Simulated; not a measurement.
# The substitutional impurity Ti_Ca in CaO (Fm-3m) at charge 0, part 2 of 2

Wanted: the geometry of Ti_Ca at charge 0 in CaO (Fm-3m), and the states that it brings. We take a cell of 54 host atoms with 1 Ca taken out and 1 Ti put in.

Plane-wave PAW DFT, r2SCAN; relaxation and single points of a defect supercell.

So far: Starting point; Relaxing the atoms, r2SCAN.

### 3. Single point on the relaxed structure

Level of this step: plane-wave PAW DFT, r2SCAN; single point of a neutral defect supercell on the structure relaxed with r2SCAN; PAW set soft_1.

Defect states can disperse in a cell of this size, so the energy is taken again at a 2×2×2 shifted mesh, on the relaxed structure. This run also reports how far each state near the gap is spread.

The sampling is now a 2×2×2 shifted mesh.

Input file q0.point/input.yaml:

```yaml
crystal:
  checkpoint: "../q0.relax_smeared.run"
  host: checkpoint
basis:
  ecutwfc: 500
  xc_grid: 2
hamiltonian:
  xc: r2scan
  pseudopotentials: { kind: paw, paw: { folder: soft_1 } }
kpoints:
  mp_grid: { grid: [2, 2, 2], shift: [0.5, 0.5, 0.5] }
scf:
  occupations: { method: fermi_dirac, width: 0.01 }
  max_iter: 60
output:
  forces: true
  eigenvalues: true
  charged_corrections:
    epsilon: 3.85
    static_epsilon: 16.67
    defect_position: [0.666667, 0.666667, 0.333333]
  eigenstates: { localisation: true }
  populations: true
  band_densities: [{ bands: [v1, v1] }, { bands: [c1, c1] }]
  write_density: true
  write_potential: true
  volumetric_format: npy
  elf: true
checkpoint:
  read: "../q0.relax_smeared.run"
  write: "../q0.point.run"
  compress: false
  write_wavefunctions: false
  write_every: 100000
```

On the command line:

```
dft run input.yaml --threads 4 --pin off --max-ram 15073MiB --backend cpu --events-out ev --progress --plain --runs-dir out
```

Numbers of over 12 decimals in the logs are rounded to 6 here.

The log of the run:

```text
[...]
crystal.checkpoint: the structure is that of <dir>, a `relax` run, at its step 10: its result, under r2scan at a charge of 0 e; 54 atoms read, 0 with a starting moment; crystal.structure_sha256 for this input is
[...]
Crystal: 54 atoms, lattice volume = 744.345 Å³
Basis set: ecut = 500 eV, 18883 PW (Γ), exchange–correlation on 150×150×150 points (8 copies of the dense FFT grid, shifted against one another)
Bands: 271, of which v1, the nominal top of the filled ones, is band 217 counted from 1 (216 counted from 0)
Symmetry: 1 space group operations
[...]
k-points: 4 of 8 (time reversal used)
[...]
Stability of the state it starts from, as read at its close in the unpolarized treatment: not read negative (Ritz values of 1 − χ₀K, real part plus size of imaginary part, from 1.0 to 6.2, by its mixing steps under no symmetry)
[...]
SCF iter  11: F=-65320.296394 eV  HF=-65320.296394 eV  |F-HF|=6.72e-9  |Δ(HF+E_count)|=   6.28e-9  Δρ=1.26e-6  dr2=1.28e-8  dr2_τ=7.16e-10  ethr=2.30e-11  ⟨swp⟩=23.2  Hψ=8729  notcnv=0
SCF 1 converged in 11 iterations: F = -65320.296394 eV  dr2 = 1.28e-8
[...]
SCF converged after 11 iterations
Free energy (F): -65320.296394 eV
[...]
Internal energy: -65320.293197 eV  (E = F + TS)
E sigma→0 (E₀):  -65320.294796 eV
Entropy (-TS):   -0.003197 eV (-0.059 meV/atom)
Fermi energy:    11.626880 eV
[...]
--- Forces (eV/Å), atoms counted from 1 ---
  atom   1  Ca    -0.00941701    -0.00895340    -0.04715888
  atom   2  O      0.00728158     0.01205240    -0.00670310
  [... 18 atoms left out ...]
  atom  21  Ca    -0.03336753     0.03475182    -0.00049864
  [... 6 atoms left out ...]
  atom  28  O     -0.00759561    -0.00599326    -0.05142505
  [... 3 atoms left out ...]
  atom  32  O      0.03122894    -0.04888030     0.00259768
  [... 1 atom left out ...]
  atom  34  O      0.04433590    -0.03067514    -0.00632450
  [... 9 atoms left out ...]
  atom  44  O     -0.04388682     0.03277967     0.00212150
  [... 1 atom left out ...]
  atom  46  O     -0.03252133     0.04704497    -0.00658631
  [... 2 atoms left out ...]
  atom  49  Ca    -0.00345077     0.00190551     0.00512794
  atom  50  O      0.00534970     0.00897085     0.05506413
  atom  51  Ti     0.00066277    -0.00016590     0.00262885
  [... 1 atom left out ...]
  atom  53  Ca    -0.00084451     0.00230732    -0.00276106
  [... 1 atom left out ...]
  max |Σ_I F_I| component: 3.07e-2 eV/Å
--- Band table (eV) ---
[...]
[... further k-points left out ...]
--- Löwdin populations: 54 sites ---
  site symbol       q [e]
     0     Ca      8.3328
     1      O      7.3650
  [... 18 atoms left out ...]
    20     Ca      8.3338
  [... 6 atoms left out ...]
    27      O      7.1884
  [... 3 atoms left out ...]
    31      O      7.2788
  [... 1 atom left out ...]
    33      O      7.2789
  [... 9 atoms left out ...]
    43      O      7.2789
  [... 1 atom left out ...]
    45      O      7.2788
  [... 2 atoms left out ...]
    48     Ca      8.3334
    49      O      7.1883
    50     Ti     11.0484
  [... 1 atom left out ...]
    52     Ca      8.3334
  [... 1 atom left out ...]
  spilling = 0.018630 (of n_electrons = 434.000000)
--- Band densities, each state counted as filled ---
  window                                       electrons  max residual (eV)  cut levels
  bands: [v1, v1]                               2.000000             2.9e-9           0
  bands: [c1, c1]                               2.000000             8.5e-5           0
```

Run time: 77 s. Hardware: 4 threads of Intel Xeon Platinum 8559C (Emerald Rapids), shared host; peak memory 4.8 GiB; 4.6 min of CPU time.

Reading the cycles: dr2 is the Hartree energy of the density residual (eV), the measure of convergence; HF is the Harris–Foulkes estimate of the energy, which meets the free energy F at convergence.

Under r2SCAN at a 2×2×2 shifted mesh the largest force component on this structure is 0.06 eV/Å.

From eigenstates.tsv, first k-point; energies on the run's zero. The participation number counts the atoms that a state is spread over, of 54; bands count from 0.

```tsv
spin	band	energy (eV)	occupation	participation	largest share on	share
both	211	7.066	2.00	19.3	O2	0.09
both	212	7.075	2.00	20.1	O48	0.10
both	213	7.193	2.00	25.2	O4	0.06
both	214	7.336	2.00	26.8	O48	0.06
both	215	7.340	2.00	24.9	O48	0.06
both	216	11.465	2.00	3.0	Ti51	0.57
both	217	11.794	0.00	6.1	Ti51	0.39
both	218	11.796	0.00	5.9	Ti51	0.40
both	219	12.334	0.00	33.0	Ti51	0.07
both	220	12.375	0.00	24.0	Ti51	0.15
both	221	12.425	0.00	23.5	Ti51	0.16
```

Under r2SCAN at the first k-point of a 2×2×2 shifted mesh, the highest filled state is spread over 3 of 54 atoms, and the lowest empty one, 0.33 eV above it, is spread over 6 of 54 atoms.

Valence electrons by atom (Löwdin), nearest atoms first, with the excess over far atoms of the same element, which can also hold differences between inequivalent host sites (the log counts sites from 0):

```tsv
atom	distance from the centre (Å)	electrons	excess
Ti51	0.01	11.048	-
O50	2.04	7.188	-0.177
O28	2.05	7.188	-0.177
O34	2.36	7.279	-0.086
O32	2.36	7.279	-0.086
O46	2.36	7.279	-0.086
O44	2.37	7.279	-0.086
Ca21	3.34	8.334	-0.002
```

Smooth density of the highest filled band in the ac plane at fractional y = 0.667, through the centre, with atoms of Ca and Ti within 0.45 Å of it.

Ten steps, logarithmic in the rise over the least value, from '_' (0.00 × 1e-1 Å⁻³) to '@' (9.48 × 1e-1 Å⁻³), each cell a mean:
```
____________________________________......________________
______________________________________....________________
__________________________________________________________
__________________________________________________________
__________________________________________________________
______________________________________..__________________
____________________________________......________________
______________________________________....________________
______________________________________..__________________
____________________________________......________________
__________________________________........________________
________________________________..::::::::..______________
________________________________..--++==--::______________
____________________________......--####**--..____________
______________________________..--==%%@@%%==::____________
__________________________________--%%@@%%--______________
________________________________..--%%@@@@++::..__________
________________________________..--**@@%%--::....________
________________________________..::==****==..____________
__________________________________..::--==--::____________
____________________________________..::::::..____________
____________________________________........______________
______________________________________....________________
______________________________________..__________________
```
Columns run along a (10.2 Å), rows up along c (10.2 Å). Atoms in or near the plane, at fractional coordinates: Ca at (0.00, 0.00), Ca at (0.00, 0.34), Ca at (0.00, 0.67), Ca at (0.34, 0.00), Ca at (0.34, 0.33), Ca at (0.34, 0.66), Ca at (0.67, 0.00), Ti at (0.67, 0.33), Ca at (0.67, 0.66).

Smooth density of the lowest empty band in the ac plane at fractional y = 0.667, through the centre, with atoms of Ca and Ti within 0.45 Å of it.

Ten steps, logarithmic in the rise over the least value, from '0' (0.00 Å⁻³) to '9' (0.62 Å⁻³), each cell a mean:
```
11100000000000000000110000011
01100000000000000000010000000
00000000000000000000000000000
00000000000000000000000000000
00000000000000000000000000000
00000001000000000000000000000
00000001110000000100000000000
00000001111100000111100000000
00000000111210000000110000000
00000000000111000000010000000
00000000000001111000000000000
00000000000000112100000000000
00000000000000123320000000000
00000000100000135661111000010
00000001110000135897543100111
11100001111110125899975210121
11100000111111113679986310011
01100000000110011233786320000
00000000000000000100355320000
00000000000000000000023210000
00000000000000000000001110000
00000000000000000000000001110
00000000000000000110000000121
11100000000000000111110000111
```
Columns run along a (10.2 Å), rows up along c (10.2 Å). Atoms in or near the plane, at fractional coordinates: Ca at (0.00, 0.00), Ca at (0.00, 0.34), Ca at (0.00, 0.67), Ca at (0.34, 0.00), Ca at (0.34, 0.33), Ca at (0.34, 0.66), Ca at (0.67, 0.00), Ti at (0.67, 0.33), Ca at (0.67, 0.66).

ELF in the ac plane at fractional y = 0.667, through the centre, with atoms of Ca and Ti within 0.45 Å of it. It is the smooth field of the valence electrons, not physical close to the nuclei.

Values, 13 rows by 16 columns, each cell a mean:
```
0.83 0.67 0.07 0.08 0.40 0.80 0.81 0.23 0.07 0.20 0.71 0.83 0.45 0.06 0.12 0.61
0.21 0.19 0.04 0.15 0.09 0.14 0.25 0.07 0.11 0.14 0.08 0.21 0.11 0.07 0.17 0.07
0.07 0.12 0.10 0.06 0.19 0.11 0.09 0.13 0.04 0.14 0.13 0.06 0.15 0.06 0.12 0.20
0.68 0.19 0.08 0.20 0.79 0.77 0.37 0.09 0.08 0.68 0.80 0.50 0.10 0.06 0.48 0.82
0.82 0.63 0.06 0.08 0.60 0.81 0.80 0.19 0.04 0.43 0.81 0.83 0.38 0.04 0.21 0.76
0.47 0.40 0.06 0.19 0.13 0.38 0.50 0.14 0.10 0.12 0.31 0.55 0.29 0.08 0.16 0.17
0.04 0.09 0.06 0.06 0.09 0.04 0.10 0.17 0.08 0.10 0.15 0.10 0.08 0.04 0.08 0.07
0.45 0.12 0.11 0.17 0.65 0.57 0.19 0.29 0.15 0.27 0.64 0.33 0.12 0.06 0.41 0.71
0.81 0.51 0.04 0.12 0.75 0.80 0.72 0.13 0.06 0.31 0.67 0.64 0.12 0.06 0.33 0.82
0.71 0.58 0.07 0.13 0.21 0.65 0.74 0.22 0.09 0.12 0.55 0.60 0.16 0.25 0.20 0.36
0.06 0.08 0.04 0.10 0.08 0.04 0.10 0.05 0.06 0.10 0.13 0.16 0.07 0.13 0.20 0.06
0.20 0.15 0.13 0.11 0.43 0.31 0.10 0.16 0.06 0.40 0.44 0.15 0.14 0.06 0.24 0.45
0.79 0.33 0.05 0.19 0.81 0.81 0.57 0.07 0.06 0.67 0.82 0.75 0.18 0.04 0.46 0.83
```
Columns run along a (10.2 Å), rows up along c (10.2 Å). Atoms in or near the plane, at fractional coordinates: Ca at (0.00, 0.00), Ca at (0.00, 0.34), Ca at (0.00, 0.67), Ca at (0.34, 0.00), Ca at (0.34, 0.33), Ca at (0.34, 0.66), Ca at (0.67, 0.00), Ti at (0.67, 0.33), Ca at (0.67, 0.66).

From the caveats of place-levels on the r2SCAN run of this state at a 2×2×2 shifted mesh, each cut to its opening words:

- charge 0: its alignment with the host at atomic sites is doubtful: the cell is too small to show whether the defect's potential has decayed: take a larger one

### 4. Results

```yaml
charge: 0
total_moment: none, the run has no spin polarisation
energy_over_the_lowest_state_of_this_charge_uncorrected: 0.88 eV
energy_gained_in_the_first_finished_relaxation_of_this_state_as_set_up: 1.15 eV, from the randomly displaced start
largest_displacement_from_the_ideal_sites: 0.35 Å
neighbours_of_ti51: O 2.05, O 2.05, O 2.36, O 2.36, O 2.36, O 2.36 Å
move_of_ti51_off_its_site: 0.00 Å
highest_filled_state_at_the_first_k_point: spread over 3 of 54 atoms
lowest_empty_state_at_the_first_k_point: 0.33 eV above it, spread over 6 of 54 atoms
```

What this shows: At charge 0 the cell relaxes by 1.15 eV from its start (a figure that depends in part on that start) in its first finished relaxation; after the last one (r2SCAN) atoms stand up to 0.35 Å from the ideal sites; at the first k-point the highest filled state is spread over 3 of 54 atoms and the lowest empty one lies 0.33 eV above it. place-levels (r2SCAN) holds charge 0 at 2 μB (lowest) and 0 μB (0.88 eV over the lowest), and puts (+1/0) at 3.49 eV and (0/−1) at 4.17 eV above the valence top, with a gap of 4.20 eV. Another run of this charge, with another spin or start, lies 0.88 eV lower under r2SCAN at a 2×2×2 shifted mesh, so this is not the ground state. The energy fell by 1.153 eV from the randomly displaced start; against the sites as typed, O50 ends farthest off, by 0.35 Å, once the mean shift is taken out. Fixed occupations did not converge here, and a width of 0.01 eV did. Limits: r2SCAN makes the gap too small and tends to spread out bound carriers.

[Logs are printed without paths, hosts, clocks, repeated set-up lines and the standing remarks that a program may print on its own settings, such as how far it seeks lower states.]

[Hosts, paths, dates, database ids (printed as entryN), source tags and the programs' standing remarks are cut or masked in the printed files.]

[A defect's name tells the site on which it was built; relaxed atoms can leave that site.]

[For some hosts the program warned that the k-mesh of the response run may be too coarse for force constants and the static dielectric constant; such warnings are not shown here.]
